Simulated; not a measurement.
# Charge state 0 of Zn_Sr in SrCl2 (Fm-3m)

Aim: the structure, spin and electronic states of Zn_Sr in SrCl2 (Fm-3m) with charge 0. The model is a cell of 54 host atoms with 1 Sr taken out and 1 Zn put in.

Main program and level: unnamed code; plane-wave PAW DFT, PBEsol; relaxation and single points of a defect supercell.

## Step 1: The starting structure

The cell holds 54 atoms: 17 Sr, 36 Cl and 1 Zn. Its edges and angles: a = 9.769 Å, b = 14.653 Å, c = 14.653 Å, α = 60.0°, β = 60.0°, γ = 60.0°. It derives from SrCl2 (space group Fm-3m). Nearest the centre at fractional (0.500, 0.333, 0.667): Zn43 at 0.00 Å, Cl8 at 2.99 Å, Cl42 at 2.99 Å, Cl5 at 2.99 Å, Cl32 at 2.99 Å, Cl36 at 2.99 Å, Cl18 at 2.99 Å, Cl14 at 2.99 Å.

The host's dielectric constants go in as inputs: 3.02 for the electrons alone, 7.80 with the ions, from a response run on this crystal (DFPT, PBEsol) at that run's own cell.

The cell's shortest repeat is 9.8 Å.

## Step 2: Geometry, PBEsol

Random displacements of about 0.05 Å break the site symmetry at the start, so that the relaxation can reach a distorted minimum if there is one. Forces are taken at one point at (¼, ¼, ¼).

q0.relax/input.yaml reads:

```yaml
crystal:
  lattice:
    - [0.0, 6.90765922, 6.90765922]
    - [10.36148883, 0.0, 10.36148883]
    - [10.36148883, 10.36148883, 0.0]
  atoms:
    - { symbol: Sr, position: [0.0, 0.0, 0.0] }
    - { symbol: Cl, position: [0.375, 0.25, 0.25] }
    - { symbol: Cl, position: [0.125, 0.08333333, 0.08333333] }
    - { symbol: Sr, position: [0.0, 0.0, 0.33333333] }
    - { symbol: Cl, position: [0.375, 0.25, 0.58333333] }
    - { symbol: Cl, position: [0.125, 0.08333333, 0.41666667] }
    - { symbol: Sr, position: [0.0, 0.0, 0.66666667] }
    - { symbol: Cl, position: [0.375, 0.25, 0.91666667] }
    - { symbol: Cl, position: [0.125, 0.08333333, 0.75] }
    - { symbol: Sr, position: [0.0, 0.33333333, 0.0] }
    - { symbol: Cl, position: [0.375, 0.58333333, 0.25] }
    - { symbol: Cl, position: [0.125, 0.41666667, 0.08333333] }
    - { symbol: Sr, position: [0.0, 0.33333333, 0.33333333] }
    - { symbol: Cl, position: [0.375, 0.58333333, 0.58333333] }
    - { symbol: Cl, position: [0.125, 0.41666667, 0.41666667] }
    - { symbol: Sr, position: [0.0, 0.33333333, 0.66666667] }
    - { symbol: Cl, position: [0.375, 0.58333333, 0.91666667] }
    - { symbol: Cl, position: [0.125, 0.41666667, 0.75] }
    - { symbol: Sr, position: [0.0, 0.66666667, 0.0] }
    - { symbol: Cl, position: [0.375, 0.91666667, 0.25] }
    - { symbol: Cl, position: [0.125, 0.75, 0.08333333] }
    - { symbol: Sr, position: [0.0, 0.66666667, 0.33333333] }
    - { symbol: Cl, position: [0.375, 0.91666667, 0.58333333] }
    - { symbol: Cl, position: [0.125, 0.75, 0.41666667] }
    - { symbol: Sr, position: [0.0, 0.66666667, 0.66666667] }
    - { symbol: Cl, position: [0.375, 0.91666667, 0.91666667] }
    - { symbol: Cl, position: [0.125, 0.75, 0.75] }
    - { symbol: Sr, position: [0.5, 0.0, 0.0] }
    - { symbol: Cl, position: [0.875, 0.25, 0.25] }
    - { symbol: Cl, position: [0.625, 0.08333333, 0.08333333] }
    - { symbol: Sr, position: [0.5, 0.0, 0.33333333] }
    - { symbol: Cl, position: [0.875, 0.25, 0.58333333] }
    - { symbol: Cl, position: [0.625, 0.08333333, 0.41666667] }
    - { symbol: Sr, position: [0.5, 0.0, 0.66666667] }
    - { symbol: Cl, position: [0.875, 0.25, 0.91666667] }
    - { symbol: Cl, position: [0.625, 0.08333333, 0.75] }
    - { symbol: Sr, position: [0.5, 0.33333333, 0.0] }
    - { symbol: Cl, position: [0.875, 0.58333333, 0.25] }
    - { symbol: Cl, position: [0.625, 0.41666667, 0.08333333] }
    - { symbol: Sr, position: [0.5, 0.33333333, 0.33333333] }
    - { symbol: Cl, position: [0.875, 0.58333333, 0.58333333] }
    - { symbol: Cl, position: [0.625, 0.41666667, 0.41666667] }
    - { symbol: Zn, position: [0.5, 0.33333333, 0.66666667] }
    - { symbol: Cl, position: [0.875, 0.58333333, 0.91666667] }
    - { symbol: Cl, position: [0.625, 0.41666667, 0.75] }
    - { symbol: Sr, position: [0.5, 0.66666667, 0.0] }
    - { symbol: Cl, position: [0.875, 0.91666667, 0.25] }
    - { symbol: Cl, position: [0.625, 0.75, 0.08333333] }
    - { symbol: Sr, position: [0.5, 0.66666667, 0.33333333] }
    - { symbol: Cl, position: [0.875, 0.91666667, 0.58333333] }
    - { symbol: Cl, position: [0.625, 0.75, 0.41666667] }
    - { symbol: Sr, position: [0.5, 0.66666667, 0.66666667] }
    - { symbol: Cl, position: [0.875, 0.91666667, 0.91666667] }
    - { symbol: Cl, position: [0.625, 0.75, 0.75] }
  host:
    repeats: [2, 3, 3]
    atoms:
      - { symbol: Sr, position: [0.0, 0.0, 0.0] }
      - { symbol: Cl, position: [0.75, 0.75, 0.75] }
      - { symbol: Cl, position: [0.25, 0.25, 0.25] }
basis:
  ecutwfc: 420
  xc_grid: 2
hamiltonian:
  xc: pbesol
kpoints:
  mp_grid: { grid: [1, 1, 1], shift: [0.25, 0.25, 0.25] }
scf:
  occupations: { method: fixed }
  max_iter: 60
output:
  forces: true
  charged_corrections:
    epsilon: 3.02
    static_epsilon: 7.8
    defect_position: [0.5, 0.333333, 0.666667]
relax:
  f_tol: 0.02
  max_steps: 80
  random_displacement: { amplitude: 0.05, seed: 5458 }
checkpoint:
  write: "../q0.relax.run"
  compress: false
  write_wavefunctions: true
  write_every: 100000
```

On the command line:

```console
$ dft run input.yaml --threads 4 --pin off --max-ram 7536MiB --backend cpu --events-out ev --progress --plain --runs-dir out
```

Numbers of over 12 decimals in the logs are rounded to 6 here.

What it wrote:

```text
[... repeated set-up lines and file paths are left out, and long positions are rounded to six places ...]
Engine: dft, aarch64-unknown-linux-gnu
Pseudopotentials: kind: paw
Pseudopotential: Sr, paw, valence charge 10, recommended cutoff 420 eV (normal), Sr.paw
Pseudopotential: Cl, paw, valence charge 7, recommended cutoff 420 eV (normal), Cl.paw
Pseudopotential: Zn, paw, valence charge 12, recommended cutoff 420 eV (normal), Zn.paw
Functional definition: PBEsol
  exchange = pbesol_x
  correlation = pbesol_c
Crystal: 54 atoms, lattice volume = 1483.219 Å³
Basis set: ecut = 420 eV, 29085 PW (Γ), exchange–correlation on 144×200×200 points (8 copies of the dense FFT grid, shifted against one another)
Bands: 271, of which v1, the nominal top of the filled ones, is band 217 counted from 1 (216 counted from 0)
Symmetry: 1 space group operations
k-points: 1
Non-local potential: Sr, projectors of the file, l = 0: 3, l = 1: 2, l = 2: 2
Non-local potential: Cl, projectors of the file, l = 0: 2, l = 1: 2, l = 2: 2
Non-local potential: Zn, projectors of the file, l = 0: 2, l = 1: 2, l = 2: 3, l = 3: 1
PAW form: soft (Blöchl's): semilocal exchange-correlation on the pseudo side does not see the compensation charge
PAW frozen core: Sr, regenerated for the run's functional, and the local potential with it (the file was generated under x = pbe(κ = 0.804, μ = 0.219515), c = pbe(β = 0.066725))
PAW frozen core: Cl, regenerated for the run's functional, and the local potential with it (the file was generated under x = pbe(κ = 0.804, μ = 0.219515), c = pbe(β = 0.066725))
PAW frozen core: Zn, regenerated for the run's functional, and the local potential with it (the file was generated under x = pbe(κ = 0.804, μ = 0.219515), c = pbe(β = 0.066725))
PAW one-centre angular grid: Sr, 110 points (default); XC on 64 Gauss nodes
PAW one-centre angular grid: Cl, 110 points (default); XC on 64 Gauss nodes
PAW one-centre angular grid: Zn, 590 points (default); XC on 64 Gauss nodes
Initial density: superposition of atomic densities (neutral atoms: chi_scale 0, normalization atom), corrected by the library's trained network
Initial wavefunctions: pseudopotential atomic-orbital guess
Functional: x = pbesol(κ = 0.804, μ = 0.123457), c = pbesol(β = 0.046)
SCF iter   1: F=—  HF=-100966.629172 eV  |F-HF|=—  |Δ(HF+E_count)|=         —  Δρ=4.21e-3  dr2=5.61e-1  ethr=1.77e-3  ⟨swp⟩=6.0  Hψ=1057  notcnv=0  defer=52
preconditioner: auto → Resta (q_TF=auto, 2.223 Å⁻¹)  ε∞=2.9  [insulator: Δε(μ)=2.228 eV  Ē_g=13.897 eV  n_scr=280 (ndim 8)  ℏωp=19.3 eV  f_vac=0.087  ε∞_Penn≈2.9]
SCF iter   2: F=—  HF=-100966.475234 eV  |F-HF|=—  |Δ(HF+E_count)|=   1.54e-1  Δρ=1.89e-3  dr2=9.30e-2  ethr=1.29e-4  ⟨swp⟩=5.0  Hψ=411  notcnv=0  defer=52
SCF iter   3: F=—  HF=-100966.456303 eV  |F-HF|=—  |Δ(HF+E_count)|=   1.89e-2  Δρ=6.63e-4  dr2=9.20e-3  ethr=2.14e-5  ⟨swp⟩=4.0  Hψ=375  notcnv=0  defer=52
SCF iter   4: F=—  HF=-100966.456413 eV  |F-HF|=—  |Δ(HF+E_count)|=   1.10e-4  Δρ=4.48e-4  dr2=2.42e-3  ethr=2.12e-6  ⟨swp⟩=4.0  Hψ=397  notcnv=0  defer=52
SCF iter   5: F=—  HF=-100966.456261 eV  |F-HF|=—  |Δ(HF+E_count)|=   1.51e-4  Δρ=1.04e-4  dr2=2.00e-4  ethr=5.57e-7  ⟨swp⟩=2.0  Hψ=405  notcnv=0  defer=52
SCF iter   6: F=—  HF=-100966.456580 eV  |F-HF|=—  |Δ(HF+E_count)|=   3.19e-4  Δρ=2.20e-5  dr2=1.26e-5  ethr=4.60e-8  ⟨swp⟩=2.0  Hψ=376  notcnv=0  defer=52
SCF iter   7: F=-100966.456618 eV  HF=-100966.456615 eV  |F-HF|=2.82e-6  |Δ(HF+E_count)|=   3.52e-5  Δρ=8.57e-6  dr2=2.17e-6  ethr=2.30e-9  ⟨swp⟩=4.0  Hψ=909  notcnv=0
SCF 1 converged in 7 iterations: F = -100966.456618 eV  dr2 = 2.17e-6
  greatest PAW one-centre occupation: 0.989 electrons in one spin orbital (limit 2), on the Zn atom at site 42 (counted from 0), in its partial waves of l = 2
relax step   1: F+E_penalty+E_count = -100966.45661817 eV  Δ(F+E_penalty+E_count) = +0.000e0 eV  max|allowed force component| = 5.059e-1 eV/Å  Δτ_max = 0.0000 Å  (7 SCF iters, dr2 threshold 1.00e-5 eV, accepted)
[... the SCF cycles and remarks between the steps are left out from here to the last step ...]
relax step   2: F+E_penalty+E_count = -100967.08549024 eV  Δ(F+E_penalty+E_count) = -6.289e-1 eV  max|allowed force component| = 1.929e-1 eV/Å  Δτ_max = 0.1938 Å  (6 SCF iters, dr2 threshold 1.60e-5 eV, accepted)
relax step   3: F+E_penalty+E_count = -100967.16185695 eV  Δ(F+E_penalty+E_count) = -7.637e-2 eV  max|allowed force component| = 1.505e-1 eV/Å  Δτ_max = 0.0903 Å  (7 SCF iters, dr2 threshold 2.33e-6 eV, accepted)
relax step   4: F+E_penalty+E_count = -100967.32738605 eV  Δ(F+E_penalty+E_count) = -1.655e-1 eV  max|allowed force component| = 2.874e-1 eV/Å  Δτ_max = 0.1956 Å  (7 SCF iters, dr2 threshold 3.29e-6 eV, accepted)
relax step   5: F+E_penalty+E_count = -100967.46706176 eV  Δ(F+E_penalty+E_count) = -1.397e-1 eV  max|allowed force component| = 4.566e-1 eV/Å  Δτ_max = 0.1951 Å  (6 SCF iters, dr2 threshold 5.03e-5 eV, accepted)
relax step   6: F+E_penalty+E_count = -100967.68452665 eV  Δ(F+E_penalty+E_count) = -2.175e-1 eV  max|allowed force component| = 3.956e-1 eV/Å  Δτ_max = 0.2000 Å  (6 SCF iters, dr2 threshold 1.00e-4 eV, accepted)
relax step   7: F+E_penalty+E_count = -100967.92337941 eV  Δ(F+E_penalty+E_count) = -2.389e-1 eV  max|allowed force component| = 1.594e-1 eV/Å  Δτ_max = 0.1954 Å  (6 SCF iters, dr2 threshold 1.00e-4 eV, accepted)
relax step   8: F+E_penalty+E_count = -100968.00168374 eV  Δ(F+E_penalty+E_count) = -7.830e-2 eV  max|allowed force component| = 1.061e-1 eV/Å  Δτ_max = 0.2000 Å  (7 SCF iters, dr2 threshold 4.12e-6 eV, accepted)
relax step   9: F+E_penalty+E_count = -100968.02923243 eV  Δ(F+E_penalty+E_count) = -2.755e-2 eV  max|allowed force component| = 4.624e-2 eV/Å  Δτ_max = 0.1341 Å  (7 SCF iters, dr2 threshold 1.83e-6 eV, accepted)
relax step  10: F+E_penalty+E_count = -100968.03126076 eV  Δ(F+E_penalty+E_count) = -2.028e-3 eV  max|allowed force component| = 1.457e-2 eV/Å  Δτ_max = 0.0334 Å  (6 SCF iters, dr2 threshold 4.06e-7 eV, accepted)
iter 1 solved again at ethr=4.18e-11 eV; its pass at ethr=3.10e-3 eV (dr2=1.81e-7 eV) is discarded
SCF iter   1: F=—  HF=-100968.031257 eV  |F-HF|=—  |Δ(HF+E_count)|=         —  Δρ=3.32e-6  dr2=1.81e-7  ethr=4.18e-11  ⟨swp⟩=1.0  Hψ=662  notcnv=0  defer=52
SCF iter   2: F=-100968.031261 eV  HF=-100968.031261 eV  |F-HF|=1.11e-7  |Δ(HF+E_count)|=   4.15e-6  Δρ=2.06e-6  dr2=8.15e-8  ethr=2.30e-11  ⟨swp⟩=2.0  Hψ=881  notcnv=0
SCF 11 converged in 2 iterations: F = -100968.031261 eV  dr2 = 8.15e-8
relax step  11: F+E_penalty+E_count = -100968.03126079 eV  Δ(F+E_penalty+E_count) = -3.062e-8 eV  max|allowed force component| = 1.458e-2 eV/Å  Δτ_max = 0.0000 Å  (2 SCF iters, accepted)
NSCF: frozen V_eff on 1 k-points
the band table was solved once a step of the walk had ended and its energy, with any forces and stress, was formed, with the checks that follow a solve (1442 applications of the Hamiltonian). They found nothing against the state; [...]
SCF converged after 2 iterations
Free energy (F): -100968.031261 eV
Harris-Foulkes:  -100968.031261 eV  (|F-HF|=1.11e-7)
Internal energy: -100968.031261 eV  (E = F + TS)
E sigma→0 (E₀):  -100968.031261 eV
Fermi energy:    3.266922 eV
--- Per-component energies (eV) ---
  E_band       = -2510.853074
  E_kinetic    = 10109.527580
  E_local      = -22858.346803  (includes V_loc(G=0)·N_el)
  E_nonlocal   = 5117.232695
  E_hartree    = 6663.407404
  E_xc         = -6886.102418
  E_vxc        = -7190.451950  (∫ρ·V_xc dr)
  E_paw        = -69857.782952  (= ΣΔE_a)
  E_vpaw       = -1015.632697  (= ΣTr[D̂ρ^β])
  E_aug_tail   = 0.002988  (compensation charges beyond the density's cutoff)
  E_ewald      = -23261.874573
  E_core_change = 5.904817  (= ΣΔE_core)
  E_smearing   = -0.000000  (= −TS)
  E_closure    = -0.000000  (closes the sum)
  Σ components = -100968.031261   (vs F -100968.031261, Δ=0.00e0)
--- Forces (eV/Å), atoms counted from 1 ---
  atom   1  Sr    -0.00556291     0.00705964    -0.00635826
  atom   2  Cl     0.00026511     0.00050257    -0.00015949
  [... 2 atoms left out ...]
  atom   5  Cl     0.00278683    -0.00195730     0.00070086
  [... 2 atoms left out ...]
  atom   8  Cl    -0.00344836     0.00104427     0.00105888
  [... 5 atoms left out ...]
  atom  14  Cl    -0.00088461     0.00237599    -0.00236789
  [... 3 atoms left out ...]
  atom  18  Cl     0.00210740     0.00908222    -0.00037649
  [... 13 atoms left out ...]
  atom  32  Cl     0.00315358    -0.00092329     0.00064339
  [... 3 atoms left out ...]
  atom  36  Cl     0.01458293     0.00190011    -0.00063562
  [... 5 atoms left out ...]
  atom  42  Cl     0.00087485     0.00355185    -0.00209881
  atom  43  Zn    -0.00435485    -0.00694975     0.00393384
  [... 1 atom left out ...]
  atom  45  Cl    -0.00127988     0.00031866    -0.01061900
  [... 6 atoms left out ...]
  atom  52  Sr     0.00055125    -0.00531746     0.00460361
  [... 2 atoms left out ...]
  max |Σ_I F_I| component: 5.94e-5 eV/Å
--- Band table (eV) ---
  k-point 0: bands = ["-29.5648", "-29.5610", "-29.5513", "-29.5469", [... 263 left out ...] "10.5058", "10.5409", "10.5934", "10.6115"]
--- Relaxed structure (11 steps of the walk, 11 accepted, 0 SCFs on fresh bases) ---
  F+E_penalty+E_count = -100968.03126079 eV   max|allowed force component| = 1.458e-2 eV/Å
  atoms:
    - { symbol: Sr, position: [0.000890, -4.937698069459721e-5, -0.001521] }
    - { symbol: Cl, position: [0.373432, 0.250521, 0.251678] }
    [... 2 atoms left out ...]
    - { symbol: Cl, position: [0.370930, 0.243629, 0.574882] }
    [... 2 atoms left out ...]
    - { symbol: Cl, position: [0.353048, 0.234639, 0.961861] }
    [... 5 atoms left out ...]
    - { symbol: Cl, position: [0.363651, 0.603020, 0.576310] }
    [... 3 atoms left out ...]
    - { symbol: Cl, position: [0.189962, 0.393145, 0.751777] }
    [... 13 atoms left out ...]
    - { symbol: Cl, position: [0.902572, 0.245343, 0.573834] }
    [... 3 atoms left out ...]
    - { symbol: Cl, position: [0.593198, 0.125548, 0.751705] }
    [... 5 atoms left out ...]
    - { symbol: Cl, position: [0.629311, 0.419897, 0.408405] }
    - { symbol: Zn, position: [0.452111, 0.300941, 0.763740] }
    [... 1 atom left out ...]
    - { symbol: Cl, position: [0.591949, 0.394510, 0.751728] }
    [... 6 atoms left out ...]
    - { symbol: Sr, position: [0.496257, 0.668346, 0.663084] }
    [... 2 atoms left out ...]
```

Run time: 4.7 min. Hardware: 4 threads of Arm Neoverse N1, shared host; peak memory 2.6 GiB.

The steps of the relaxation:

```csv
step,energy less that of the first step (eV),largest force component (eV/Å)
1,0.0000,0.5059
2,-0.6289,0.1929
3,-0.7052,0.1505
4,-0.8708,0.2874
5,-1.0104,0.4566
6,-1.2279,0.3956
7,-1.4668,0.1594
8,-1.5451,0.1061
9,-1.5726,0.0462
10,-1.5746,0.0146
11,-1.5746,0.0146
```

The atoms that moved most (Å, from the sites as typed, ahead of the random displacement, the mean shift of all atoms taken out):

```csv
atom,dx,dy,dz,length
Zn43,0.661,0.669,-0.663,1.151
Cl18,-0.234,0.462,0.208,0.558
Cl45,-0.221,-0.216,-0.455,0.550
Cl36,0.446,-0.208,0.221,0.539
Cl8,0.300,0.311,-0.308,0.530
Cl41,0.044,0.219,-0.203,0.302
Cl14,0.122,-0.157,0.129,0.237
Cl32,-0.156,0.086,0.145,0.230
```

The largest force component ends at 0.0146 eV/Å, within the tolerance of 0.02 eV/Å. The energy fell by 1.57 eV, counted from the randomly displaced start.

Neighbours of Zn43 at the end:

```csv
atom,distance (Å)
Cl18,2.273
Cl45,2.273
Cl36,2.281
Cl8,2.370
Cl5,3.765
Cl32,3.769
Cl14,3.778
Sr10,4.083
Sr37,4.101
Sr28,4.103
```

(Part 1 of 2 ends here.)

[Logs are printed without paths, hosts, clocks, repeated set-up lines and the standing remarks that a program may print on its own settings, such as how far it seeks lower states.]

[Hosts, paths, dates, database ids (printed as entryN), source tags and the programs' standing remarks are cut or masked in the printed files.]

[A defect's name tells the site on which it was built; relaxed atoms can leave that site.]

[For some hosts the program warned that the k-mesh of the response run may be too coarse for force constants and the static dielectric constant; such warnings are not shown here.]
